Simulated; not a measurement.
### Ab initio dynamics of molten KCl (104 atoms)

The cell holds 104 atoms: 52 K and 52 Cl. Cell: a = 16.378 Å, b = 16.378 Å, c = 16.378 Å, α = 90.0°, β = 90.0°, γ = 90.0°. 104 atoms (52 K, 52 Cl) placed at random at 1.47 g/cm^3, melted at 1800 K for 10 ps at fixed volume with the Lennard-Jones and Coulomb ion parameters for SPC/E (Joung and Cheatham, J. Phys. Chem. B 112, 9020 (2008)), full charges. Snapshot at the end of a hold of 20 ps at 1150 K and fixed volume. The density is the measured one of the melt at 1150 K (1.4653 g/cm^3).

| Item | Value |
| --- | --- |
| method | Kohn-Sham DFT, PBE+D3(BJ), PAW (set soft_2), plane waves (and 1 further level or step) |
| program | unnamed code |
| settings of one run | cutoff 420 eV, 1×1×1 k-mesh, Fermi-Dirac occupations, smearing width 0.099 eV, threads 32, repeats 1×1×1 |
| cost | 5 runs, 21 min in all on 1 × NVIDIA GB200 with 32 threads of Arm Neoverse V2, shared host (the runs of this entry) |
| notes | One k-point samples the zone, so gaps and level spacings can miss the band edges. The program’s warnings: xc potential rough in thin density. The highest filled and lowest empty levels differ by 2.62 eV (at Γ alone); a semilocal functional tends to put such gaps too low. In a disordered cell it changes from sample to sample and from frame to frame. The pressure of a single frame lacks the kinetic term, about 0.37 GPa here. |
| mean temperature, second half (liquid at 1150 K) | 1134 K |
| temperature swing, second half (liquid at 1150 K) | 69.42 K |
| mean pressure, second half (liquid at 1150 K) | -0.0758 GPa |
| slope of the conserved energy against time, by least squares (liquid at 1150 K) | -0.0026 meV/atom/ps |
| free energy per atom | -1310.4675 eV/atom |
| pressure | -0.5417 GPa |
| r.m.s. force component | 0.4084 eV/Å |
| spacing of highest filled and lowest empty level | 2.617 eV |
| wall time of the 5 DFT runs | 21 min |

Liquid at 1150 K: by the end of the lags followed (1.87 ps), the least mobile element has a mean square displacement of 9.9 Å², still rising in step with time, as in a fluid. Liquid at 1150 K: the slope of the later half of the mean square displacement gives diffusion coefficients of about 1.0e-4 cm²/s (Cl) and 7.4e-5 cm²/s (K); over so short a run these are rough.

[Hosts, paths, dates, database ids (printed as entryN), source tags and the programs' standing remarks are cut or masked in the printed files.]
